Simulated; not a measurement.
# Al2HgS4 (I-4): Br_S, q = 0

Wanted: the geometry of Br_S at charge 0 in Al2HgS4 (I-4), and the states that it brings. We take a cell of 56 host atoms with 1 S taken out and 1 Br put in.

Calculated with an electronic-structure code; plane-wave PAW DFT, PBEsol; relaxation and single points of a defect supercell.

### 1. The starting structure

The cell holds 56 atoms: 16 Al, 8 Hg, 31 S and 1 Br. Cell: a = 12.839 Å, b = 12.839 Å, c = 12.839 Å, α = 129.2°, β = 129.2°, γ = 74.7°. It derives from Al2HgS4 (space group I-4). Nearest the centre at fractional (0.567, 0.296, 0.501): Br39 at 0.00 Å, Al36 at 2.26 Å, Al37 at 2.27 Å, Hg52 at 2.54 Å, S33 at 3.56 Å, S41 at 3.59 Å, S14 at 3.59 Å, S6 at 3.60 Å.

Known beforehand: the electronic dielectric constant, (6.12, 6.12, 5.71), and the static one, (10.48, 10.48, 9.47), computed on the host (DFPT, PBEsol).

The cell's shortest repeat is 11.0 Å.

The run is spin-polarised, with the moment locked to 1 μB.

### 2. Relaxation, PBEsol

Each atom starts 0.03 Å or so off its site in a random direction. Forces are taken at the zone centre alone. The electron count is odd, so at least one spin is unpaired; this run locks the moment at 1 μB.

q0_M1.relax/input.yaml reads:

```yaml
crystal:
  lattice:
    - [-5.50830388, 5.50830388, 10.20565137]
    - [5.50830388, -5.50830388, 10.20565137]
    - [5.50830388, 5.50830388, -10.20565137]
  atoms:
    - { symbol: Al, position: [0.125, 0.375, 0.25] }
    - { symbol: Al, position: [0.25, 0.25, 0.0] }
    - { symbol: Hg, position: [0.0, 0.0, 0.0] }
    - { symbol: S, position: [0.06738923, 0.29578244, 0.00051795] }
    - { symbol: S, position: [0.29526449, 0.06687128, 0.49948205] }
    - { symbol: S, position: [0.20421756, 0.20473551, 0.27160679] }
    - { symbol: S, position: [0.43312872, 0.43261077, 0.22839321] }
    - { symbol: Al, position: [0.125, 0.375, 0.75] }
    - { symbol: Al, position: [0.25, 0.25, 0.5] }
    - { symbol: Hg, position: [0.0, 0.0, 0.5] }
    - { symbol: S, position: [0.06738923, 0.29578244, 0.50051795] }
    - { symbol: S, position: [0.29526449, 0.06687128, 0.99948205] }
    - { symbol: S, position: [0.20421756, 0.20473551, 0.77160679] }
    - { symbol: S, position: [0.43312872, 0.43261077, 0.72839321] }
    - { symbol: Al, position: [0.125, 0.875, 0.25] }
    - { symbol: Al, position: [0.25, 0.75, 0.0] }
    - { symbol: Hg, position: [0.0, 0.5, 0.0] }
    - { symbol: S, position: [0.06738923, 0.79578244, 0.00051795] }
    - { symbol: S, position: [0.29526449, 0.56687128, 0.49948205] }
    - { symbol: S, position: [0.20421756, 0.70473551, 0.27160679] }
    - { symbol: S, position: [0.43312872, 0.93261077, 0.22839321] }
    - { symbol: Al, position: [0.125, 0.875, 0.75] }
    - { symbol: Al, position: [0.25, 0.75, 0.5] }
    - { symbol: Hg, position: [0.0, 0.5, 0.5] }
    - { symbol: S, position: [0.06738923, 0.79578244, 0.50051795] }
    - { symbol: S, position: [0.29526449, 0.56687128, 0.99948205] }
    - { symbol: S, position: [0.20421756, 0.70473551, 0.77160679] }
    - { symbol: S, position: [0.43312872, 0.93261077, 0.72839321] }
    - { symbol: Al, position: [0.625, 0.375, 0.25] }
    - { symbol: Al, position: [0.75, 0.25, 0.0] }
    - { symbol: Hg, position: [0.5, 0.0, 0.0] }
    - { symbol: S, position: [0.56738923, 0.29578244, 0.00051795] }
    - { symbol: S, position: [0.79526449, 0.06687128, 0.49948205] }
    - { symbol: S, position: [0.70421756, 0.20473551, 0.27160679] }
    - { symbol: S, position: [0.93312872, 0.43261077, 0.22839321] }
    - { symbol: Al, position: [0.625, 0.375, 0.75] }
    - { symbol: Al, position: [0.75, 0.25, 0.5] }
    - { symbol: Hg, position: [0.5, 0.0, 0.5] }
    - { symbol: Br, position: [0.56738923, 0.29578244, 0.50051795] }
    - { symbol: S, position: [0.79526449, 0.06687128, 0.99948205] }
    - { symbol: S, position: [0.70421756, 0.20473551, 0.77160679] }
    - { symbol: S, position: [0.93312872, 0.43261077, 0.72839321] }
    - { symbol: Al, position: [0.625, 0.875, 0.25] }
    - { symbol: Al, position: [0.75, 0.75, 0.0] }
    - { symbol: Hg, position: [0.5, 0.5, 0.0] }
    - { symbol: S, position: [0.56738923, 0.79578244, 0.00051795] }
    - { symbol: S, position: [0.79526449, 0.56687128, 0.49948205] }
    - { symbol: S, position: [0.70421756, 0.70473551, 0.27160679] }
    - { symbol: S, position: [0.93312872, 0.93261077, 0.22839321] }
    - { symbol: Al, position: [0.625, 0.875, 0.75] }
    - { symbol: Al, position: [0.75, 0.75, 0.5] }
    - { symbol: Hg, position: [0.5, 0.5, 0.5] }
    - { symbol: S, position: [0.56738923, 0.79578244, 0.50051795] }
    - { symbol: S, position: [0.79526449, 0.56687128, 0.99948205] }
    - { symbol: S, position: [0.70421756, 0.70473551, 0.77160679] }
    - { symbol: S, position: [0.93312872, 0.93261077, 0.72839321] }
  host:
    repeats: [2, 2, 2]
    atoms:
      - { symbol: Al, position: [0.25, 0.75, 0.5] }
      - { symbol: Al, position: [0.5, 0.5, 0.0] }
      - { symbol: Hg, position: [0.0, 0.0, 0.0] }
      - { symbol: S, position: [0.13477846, 0.59156487, 0.00103589] }
      - { symbol: S, position: [0.59052898, 0.13374256, 0.99896411] }
      - { symbol: S, position: [0.40843513, 0.40947102, 0.54321358] }
      - { symbol: S, position: [0.86625744, 0.86522154, 0.45678642] }
basis:
  ecutwfc: 420
  xc_grid: 2
hamiltonian:
  xc: pbesol
kpoints:
  mp_grid: { grid: [1, 1, 1] }
magnetization:
  spin_polarized: true
  initial_magnetization: 1
  spin_locking: { lock_magnetization: hard }
scf:
  occupations: { method: fixed }
  max_iter: 60
output:
  forces: true
  charged_corrections:
    epsilon: [6.12, 6.12, 5.71]
    static_epsilon: [10.48, 10.48, 9.47]
    defect_position: [0.572681, 0.29873, 0.506774]
relax:
  f_tol: 0.02
  max_steps: 80
  random_displacement: { amplitude: 0.03, seed: 9629 }
checkpoint:
  write: "../q0_M1.relax.run"
  compress: false
  write_wavefunctions: true
  write_every: 100000
```

Command:

```bash
$ dft run input.yaml --threads 4 --pin off --max-ram 6594MiB --backend cpu --events-out ev --progress --plain --runs-dir out
```

Numbers of over 12 decimals in the logs are rounded to 6 here.

What it wrote:

```text
[... repeated set-up lines and file paths are left out, and long positions are rounded to six places ...]
Engine: dft, x86_64-unknown-linux-gnu
Pseudopotentials: kind: paw
Pseudopotential: Al, paw, valence charge 3, recommended cutoff 420 eV (normal), Al.paw
Pseudopotential: Hg, paw, valence charge 20, recommended cutoff 420 eV (normal), Hg.paw
Pseudopotential: S, paw, valence charge 6, recommended cutoff 420 eV (normal), S.paw
Pseudopotential: Br, paw, valence charge 7, recommended cutoff 420 eV (normal), Br.paw
Functional definition: PBEsol
  exchange = pbesol_x
  correlation = pbesol_c
Crystal: 56 atoms, lattice volume = 1238.615 Å³
Basis set: ecut = 420 eV, 24211 PW (Γ), exchange–correlation on 180×180×180 points (8 copies of the dense FFT grid, shifted against one another)
Bands: 257, of which v1, the nominal top of the filled ones, is band 201 counted from 1 (200 counted from 0)
Symmetry: 1 space group operations
k-points: 1
Non-local potential: Al, projectors of the file, l = 0: 2, l = 1: 2, l = 2: 1
Non-local potential: Hg, projectors of the file, l = 0: 3, l = 1: 2, l = 2: 2, l = 3: 1
Non-local potential: S, projectors of the file, l = 0: 2, l = 1: 2, l = 2: 2
Non-local potential: Br, projectors of the file, l = 0: 2, l = 1: 2, l = 2: 2
PAW form: soft (Blöchl's): semilocal exchange-correlation on the pseudo side does not see the compensation charge
PAW frozen core: Al, regenerated for the run's functional, and the local potential with it (the file was generated under x = pbe(κ = 0.804, μ = 0.219515), c = pbe(β = 0.066725))
PAW frozen core: Hg, regenerated for the run's functional, and the local potential with it (the file was generated under x = pbe(κ = 0.804, μ = 0.219515), c = pbe(β = 0.066725))
PAW frozen core: S, regenerated for the run's functional, and the local potential with it (the file was generated under x = pbe(κ = 0.804, μ = 0.219515), c = pbe(β = 0.066725))
PAW frozen core: Br, regenerated for the run's functional, and the local potential with it (the file was generated under x = pbe(κ = 0.804, μ = 0.219515), c = pbe(β = 0.066725))
PAW one-centre angular grid: Al, 110 points (default); XC on 64 Gauss nodes
PAW one-centre angular grid: Hg, 590 points (default); XC on 64 Gauss nodes
PAW one-centre angular grid: S, 110 points (default); XC on 64 Gauss nodes
PAW one-centre angular grid: Br, 110 points (default); XC on 64 Gauss nodes
Initial density: superposition of atomic densities (chi_scale 0.1, normalization cell, long waves kept (reshape's long-wave potential 0.25 eV rms))
Starting moments: Σ|m| = 1 μB on 56 of 56 sites
Initial wavefunctions: pseudopotential atomic-orbital guess
Functional: x = pbesol(κ = 0.804, μ = 0.123457), c = pbesol(β = 0.046)
SCF iter   1: F=—  HF=-147974.060863 eV  |F-HF|=—  |Δ(HF+E_count)|=         —  Δρ=2.76e-2 (↑2.75e-2 ↓2.76e-2)  dr2=8.51e1  dr2_m=3.63e-3  M=1.000 μB ∫|m|=1.002 μB  β_m=0.30  ethr=3.10e-3  ⟨swp⟩=6.0  Hψ=1580  notcnv=0  defer=106
preconditioner: auto → Resta (q_TF=auto, 2.261 Å⁻¹)  ε∞=5.1  [insulator: Δε(μ)=0.727 eV  Ē_g=9.596 eV  n_scr=250 (ndim 8)  ℏωp=19.4 eV  f_vac=0.000  ε∞_Penn≈5.1]
spin=Collinear: Resta preconditioning applied to the charge; magnetization (m = ρ↑ − ρ↓) channel mixes plain (no charge-response kernel on spin).
SCF iter   2: F=—  HF=-147958.433669 eV  |F-HF|=—  |Δ(HF+E_count)|=    1.56e1  Δρ=1.67e-2 (↑1.63e-2 ↓1.67e-2)  dr2=3.10e1  dr2_m=1.99e-3  M=1.000 μB ∫|m|=1.012 μB  β_m=0.50  ethr=3.10e-3  ⟨swp⟩=3.0  Hψ=944  notcnv=0  defer=106
SCF iter   3: F=—  HF=-147949.166701 eV  |F-HF|=—  |Δ(HF+E_count)|=    9.27e0  Δρ=4.87e-3 (↑4.70e-3 ↓4.87e-3)  dr2=1.45e0  dr2_m=1.19e-3  M=1.000 μB ∫|m|=1.053 μB  β_m=0.63  ethr=3.10e-3  ⟨swp⟩=4.0  Hψ=833  notcnv=0  defer=107
SCF iter   4: F=—  HF=-147948.813164 eV  |F-HF|=—  |Δ(HF+E_count)|=   3.54e-1  Δρ=1.42e-3 (↑1.42e-3 ↓1.37e-3)  dr2=1.06e-1  dr2_m=7.47e-4  M=1.000 μB ∫|m|=1.079 μB  β_m=0.74  ethr=3.62e-4  ⟨swp⟩=4.0  Hψ=769  notcnv=0  defer=109
SCF iter   5: F=—  HF=-147948.812721 eV  |F-HF|=—  |Δ(HF+E_count)|=   4.42e-4  Δρ=3.40e-4 (↑3.40e-4 ↓3.27e-4)  dr2=8.08e-3  dr2_m=2.03e-5  M=1.000 μB ∫|m|=1.086 μB  β_m=0.86  ethr=2.65e-5  ⟨swp⟩=3.0  Hψ=756  notcnv=0  defer=109
SCF iter   6: F=—  HF=-147948.816528 eV  |F-HF|=—  |Δ(HF+E_count)|=   3.81e-3  Δρ=1.19e-4 (↑1.19e-4 ↓1.18e-4)  dr2=1.03e-3  dr2_m=9.85e-7  M=1.000 μB ∫|m|=1.087 μB  β_m=0.89  ethr=2.02e-6  ⟨swp⟩=2.0  Hψ=903  notcnv=0  defer=109
SCF iter   7: F=—  HF=-147948.816882 eV  |F-HF|=—  |Δ(HF+E_count)|=   3.54e-4  Δρ=4.33e-5 (↑4.33e-5 ↓4.26e-5)  dr2=1.18e-4  dr2_m=3.90e-7  M=1.000 μB ∫|m|=1.087 μB  β_m=0.92  ethr=2.56e-7  ⟨swp⟩=2.0  Hψ=796  notcnv=0  defer=109
SCF iter   8: F=-147948.816907 eV  HF=-147948.816907 eV  |F-HF|=2.42e-9  |Δ(HF+E_count)|=   2.55e-5  Δρ=1.12e-5 (↑1.12e-5 ↓1.02e-5)  dr2=7.86e-6  dr2_m=2.73e-8  M=1.000 μB ∫|m|=1.087 μB  ethr=2.49e-9  ⟨swp⟩=3.0  Hψ=1811  notcnv=0
SCF 1 converged in 8 iterations: F = -147948.816907 eV  dr2 = 7.86e-6
  greatest PAW one-centre occupation: 1.000 electrons in one spin orbital (limit 2), on the Hg atom at site 51 (counted from 0), in its partial waves of l = 0
relax step   1: F+E_penalty+E_count = -147948.81690723 eV  Δ(F+E_penalty+E_count) = +0.000e0 eV  max|allowed force component| = 1.858e0 eV/Å  Δτ_max = 0.0000 Å  (8 SCF iters, dr2 threshold 1.00e-5 eV, accepted)
[... the SCF cycles and remarks between the steps are left out from here to the last step ...]
relax step   2: F+E_penalty+E_count = -147949.74121808 eV  Δ(F+E_penalty+E_count) = -9.243e-1 eV  max|allowed force component| = 6.599e-1 eV/Å  Δτ_max = 0.1948 Å  (5 SCF iters, dr2 threshold 1.00e-4 eV, accepted)
relax step   3: F+E_penalty+E_count = -147949.95714372 eV  Δ(F+E_penalty+E_count) = -2.159e-1 eV  max|allowed force component| = 1.519e-1 eV/Å  Δτ_max = 0.1997 Å  (5 SCF iters, dr2 threshold 2.72e-5 eV, accepted)
relax step   4: F+E_penalty+E_count = -147949.98585476 eV  Δ(F+E_penalty+E_count) = -2.871e-2 eV  max|allowed force component| = 7.832e-2 eV/Å  Δτ_max = 0.1333 Å  (6 SCF iters, dr2 threshold 1.44e-6 eV, accepted)
relax step   5: F+E_penalty+E_count = -147949.99283908 eV  Δ(F+E_penalty+E_count) = -6.984e-3 eV  max|allowed force component| = 5.119e-2 eV/Å  Δτ_max = 0.0579 Å  (7 SCF iters, accepted)
relax step   6: F+E_penalty+E_count = -147949.99580171 eV  Δ(F+E_penalty+E_count) = -2.963e-3 eV  max|allowed force component| = 1.628e-2 eV/Å  Δτ_max = 0.0486 Å  (6 SCF iters, dr2 threshold 6.96e-7 eV, accepted)
iter 1 solved again at ethr=2.77e-11 eV; its pass at ethr=3.10e-3 eV (dr2=1.11e-7 eV) is discarded
SCF iter   1: F=—  HF=-147949.995802 eV  |F-HF|=—  |Δ(HF+E_count)|=         —  Δρ=1.24e-6 (↑1.22e-6 ↓1.24e-6)  dr2=1.11e-7  dr2_m=1.08e-10  M=1.000 μB ∫|m|=1.086 μB  β_m=0.30  ethr=2.77e-11  ⟨swp⟩=1.0  Hψ=1198  notcnv=0  defer=105
SCF iter   2: F=-147949.995802 eV  HF=-147949.995802 eV  |F-HF|=2.16e-8  |Δ(HF+E_count)|=   1.16e-8  Δρ=9.12e-7 (↑9.05e-7 ↓9.12e-7)  dr2=6.22e-8  dr2_m=5.70e-11  M=1.000 μB ∫|m|=1.086 μB  ethr=2.49e-11  ⟨swp⟩=2.0  Hψ=1204  notcnv=0
SCF 7 converged in 2 iterations: F = -147949.995802 eV  dr2 = 6.22e-8
relax step   7: F+E_penalty+E_count = -147949.99580173 eV  Δ(F+E_penalty+E_count) = -1.851e-8 eV  max|allowed force component| = 1.628e-2 eV/Å  Δτ_max = 0.0000 Å  (2 SCF iters, accepted)
NSCF: frozen V_eff on 1 k-points
the band table was solved once a step of the walk had ended and its energy, with any forces and stress, was formed, with the checks that follow a solve (2421 applications of the Hamiltonian). They found nothing against the state; [...]
SCF converged after 2 iterations
Magnetization: 1.0000 μB (201.0000 up, 200.0000 down)
Absolute magnetization: 1.0892 μB (∫|ρ↑−ρ↓|, with the PAW one-centre terms)
Spin contamination: 0.0002 ħ² per cell (⟨S²⟩ above its minimum at these occupations)
Per-site moments (μB) at R_I (Å): [(0.000585114, 0.931036), (0.00480598, 0.930619), (0.014561, 1.045996), [... 53 left out ...]
Free energy (F): -147949.995802 eV
Harris-Foulkes:  -147949.995802 eV  (|F-HF|=2.16e-8)
Internal energy: -147949.995802 eV  (E = F + TS)
E sigma→0 (E₀):  -147949.995802 eV
Fermi energy:    7.103072 (↑ 7.103072, ↓ 4.996962) eV
--- Per-component energies (eV) ---
  E_band       = -4407.164909
  E_kinetic    = 8655.430066
  E_local      = -36817.143762  (includes V_loc(G=0)·N_el)
  E_nonlocal   = 1735.903425
  E_hartree    = 15576.670348
  E_xc         = -5623.540066
  E_vxc        = -5372.824157  (∫ρ·V_xc dr)
  E_paw        = -105990.769600  (= ΣΔE_a)
  E_vpaw       = -3761.873102  (= ΣTr[D̂ρ^β])
  E_aug_tail   = 0.007267  (compensation charges beyond the density's cutoff)
  E_ewald      = -25491.501613
  E_core_change = 4.948133  (= ΣΔE_core)
  E_smearing   = -0.000000  (= −TS)
  E_closure    = -0.000000  (closes the sum)
  Σ components = -147949.995802   (vs F -147949.995802, Δ=0.00e0)
--- Forces (eV/Å), atoms counted from 1 ---
  atom   1  Al     0.00934610     0.00963527     0.00968815
  atom   2  Al    -0.00299078    -0.00741771    -0.00290791
  [... 3 atoms left out ...]
  atom   6  S     -0.00255087    -0.00545293    -0.00805504
  [... 7 atoms left out ...]
  atom  14  S      0.01061751     0.00533952    -0.00827545
  [... 6 atoms left out ...]
  atom  21  S      0.00545731     0.00431343    -0.00384143
  [... 11 atoms left out ...]
  atom  33  S     -0.00159678     0.00101012     0.00101365
  [... 2 atoms left out ...]
  atom  36  Al    -0.00718557    -0.00543664     0.00407050
  atom  37  Al     0.00787237    -0.00627892    -0.01079895
  [... 1 atom left out ...]
  atom  39  Br    -0.00474145     0.01357578    -0.00490741
  [... 1 atom left out ...]
  atom  41  S     -0.00735451     0.00282689    -0.00996036
  atom  42  S      0.00478498    -0.00875632    -0.00064941
  [... 9 atoms left out ...]
  atom  52  Hg    -0.00982812    -0.00105786     0.00249567
  [... 4 atoms left out ...]
  max |Σ_I F_I| component: 5.05e-5 eV/Å
--- Band table (eV) ---
  k-point 0 ↑: bands = ["-108.7023", "-108.4721", "-108.4559", "-108.4535", [... 249 left out ...] "11.5864", "11.6046", "11.6561", "11.7043"]
  k-point 0 ↓: bands = ["-108.6972", "-108.4704", "-108.4543", "-108.4519", [... 249 left out ...] "11.6051", "11.6222", "11.6680", "11.7271"]
--- Relaxed structure (7 steps of the walk, 7 accepted, 0 SCFs on fresh bases) ---
  F+E_penalty+E_count = -147949.99580173 eV   max|allowed force component| = 1.628e-2 eV/Å
  atoms:
    - { symbol: Al, position: [0.124208, 0.374402, 0.249885] }
    - { symbol: Al, position: [0.246552, 0.244815, -0.006112] }
    [... 3 atoms left out ...]
    - { symbol: S, position: [0.206010, 0.205934, 0.273977] }
    [... 7 atoms left out ...]
    - { symbol: S, position: [0.430366, 0.433245, 0.728072] }
    [... 6 atoms left out ...]
    - { symbol: S, position: [0.433243, 0.932798, 0.228254] }
    [... 11 atoms left out ...]
    - { symbol: S, position: [0.795992, 0.064438, 0.500337] }
    [... 2 atoms left out ...]
    - { symbol: Al, position: [0.626796, 0.379879, 0.770053] }
    - { symbol: Al, position: [0.766003, 0.241007, 0.495747] }
    [... 1 atom left out ...]
    - { symbol: Br, position: [0.570204, 0.302475, 0.503642] }
    [... 1 atom left out ...]
    - { symbol: S, position: [0.703419, 0.202447, 0.769463] }
    - { symbol: S, position: [0.934383, 0.432299, 0.728356] }
    [... 9 atoms left out ...]
    - { symbol: Hg, position: [0.483575, 0.542652, 0.490185] }
    [... 4 atoms left out ...]
```

Elapsed: 31 s, on 4 threads of AMD EPYC 9R45, shared host; peak memory 2.4 GiB.

The steps of the relaxation:

```tsv
step	energy less that of the first step (eV)	largest force component (eV/Å)
1	0.0000	1.8584
2	-0.9243	0.6599
3	-1.1402	0.1519
4	-1.1689	0.0783
5	-1.1759	0.0512
6	-1.1789	0.0163
7	-1.1789	0.0163
```

The atoms that moved most (Å, from the sites as typed, ahead of the random displacement, the mean shift of all atoms taken out):

```tsv
atom	dx	dy	dz	length
Hg52	0.271	-0.378	0.369	0.594
Al37	-0.162	0.116	0.116	0.231
Al36	0.127	0.095	-0.135	0.208
S7	-0.112	-0.036	0.047	0.126
S34	-0.076	-0.012	0.007	0.078
Br39	0.038	-0.002	0.067	0.077
Hg31	-0.038	-0.032	-0.056	0.075
S19	0.052	-0.018	-0.034	0.065
```

The largest force component ends at 0.0163 eV/Å, within the tolerance of 0.02 eV/Å. The energy fell by 1.18 eV, counted from the randomly displaced start.

Neighbours of Br39 at the end:

```tsv
atom	distance (Å)
Al37	2.475
Al36	2.482
Hg52	3.065
S33	3.614
S6	3.621
S14	3.630
S41	3.637
S21	3.669
```

(Continued in part 2 of 2.)

[Logs are printed without paths, hosts, clocks, repeated set-up lines and the standing remarks that a program may print on its own settings, such as how far it seeks lower states.]

[Hosts, paths, dates, database ids (printed as entryN), source tags and the programs' standing remarks are cut or masked in the printed files.]

[A defect's name tells the site on which it was built; relaxed atoms can leave that site.]

[For some hosts the program warned that the k-mesh of the response run may be too coarse for force constants and the static dielectric constant; such warnings are not shown here.]
